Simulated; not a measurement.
# BAs (F-43m): energy less the reference against volume, fitted and tested on a withheld row

System: BAs (F-43m), 1 B and 1 As in the cell. From the study “BAs (F-43m): zone-centre modes under pressure”.

Method: DFT PBE, scalar-relativistic, plane waves, PAW; PAW set soft_1. Settings shared by all rows: cutoff 420 eV. Only the zone centre was solved, so an instability at another wavevector cannot show here.

Each row is one cell with its response, relaxed at fixed volume as far as symmetry leaves anything free; energies are extrapolated to zero smearing, and E0 is that at rest; shape and atoms are relaxed in each cell where symmetry leaves them free.

Results; the value marked ? is withheld:

```tsv
volume (Å³/atom)	energy less the reference (meV/atom)
12.514	68.14
12.792	42.03
13.07	22.80
13.349	9.78
13.627	2.37
13.766	0.59
13.905	0.00
14.183	2.21
14.461	8.53
14.739	?
```

**Question.** What energy less the reference should the row at volume = 14.739 Å³/atom hold? Fit a suitable law to the other rows.

**Law.** Energy against volume follows the Birch–Murnaghan form, which is a polynomial in the Eulerian strain: third order, a cubic in t = (V/13.766)^(−2/3) − 1. In symbols, E = c0 + c1 t + c2 t² + c3 t³, with energy less the reference in meV/atom.

**Fit.** Least squares on 9 rows gives c0 = 0.58913, c1 = 173.305, c2 = 12994.6 and c3 = 696.522.

```tsv
volume (Å³/atom)	t	computed	fit	computed − fit
12.514	0.065633	68.14	68.138	0.002
12.792	0.050138	42.03	42.032	-0.002
13.07	0.035193	22.80	22.813	-0.013
13.349	0.020719	9.78	9.764	0.016
13.627	0.0067887	2.37	2.365	0.005
13.766	0	0.59	0.589	0.001
13.905	-0.0066754	0.00	0.011	-0.011
14.183	-0.019698	2.21	2.212	-0.002
14.461	-0.032302	8.53	8.527	0.003
```

The slope vanishes at t = -0.006672, so the minimum lies at V = 13.766 × (1 + t)^(−3/2) = 13.9 Å³/atom. There B = V d²E/dV² = (4/9)(1 + t)² (d²E/dt²) / V = 131 GPa.

**Prediction.** At volume = 14.739 Å³/atom, t = -0.044509, so the law predicts 18.557 meV/atom. The computed value is 18.56 meV/atom, within one unit of its last digit of the prediction. The row lies beyond the fitted rows, so this is an extrapolation. The miss is of the size of the rounding of the printed values.

Measured cost of this study's runs, whether or not they are used above (PBE, BAs, 2 atoms, cutoff 420 eV), all on 4 threads of Arm Neoverse V1, shared host:

| run | k-mesh | runs | wall time |
| --- | --- | --- | --- |
| cell relaxation | 10×10×10 | 1 | 2.7 s |
| cell relaxation | 12×12×12 | 1 | 3.4 s |
| DFPT phonons and Raman tensors | 12×12×12 | 1 | 96 s |
| SCF | 12×12×12 | 9 | 0.88 to 1.1 s each |
| DFPT phonons | 12×12×12 | 9 | 24 to 26 s each |

[Logs are printed without paths, hosts, clocks, repeated set-up lines and the standing remarks that a program may print on its own settings, such as how far it seeks lower states.]

[Hosts, paths, dates, database ids (printed as entryN), source tags and the programs' standing remarks are cut or masked in the printed files.]
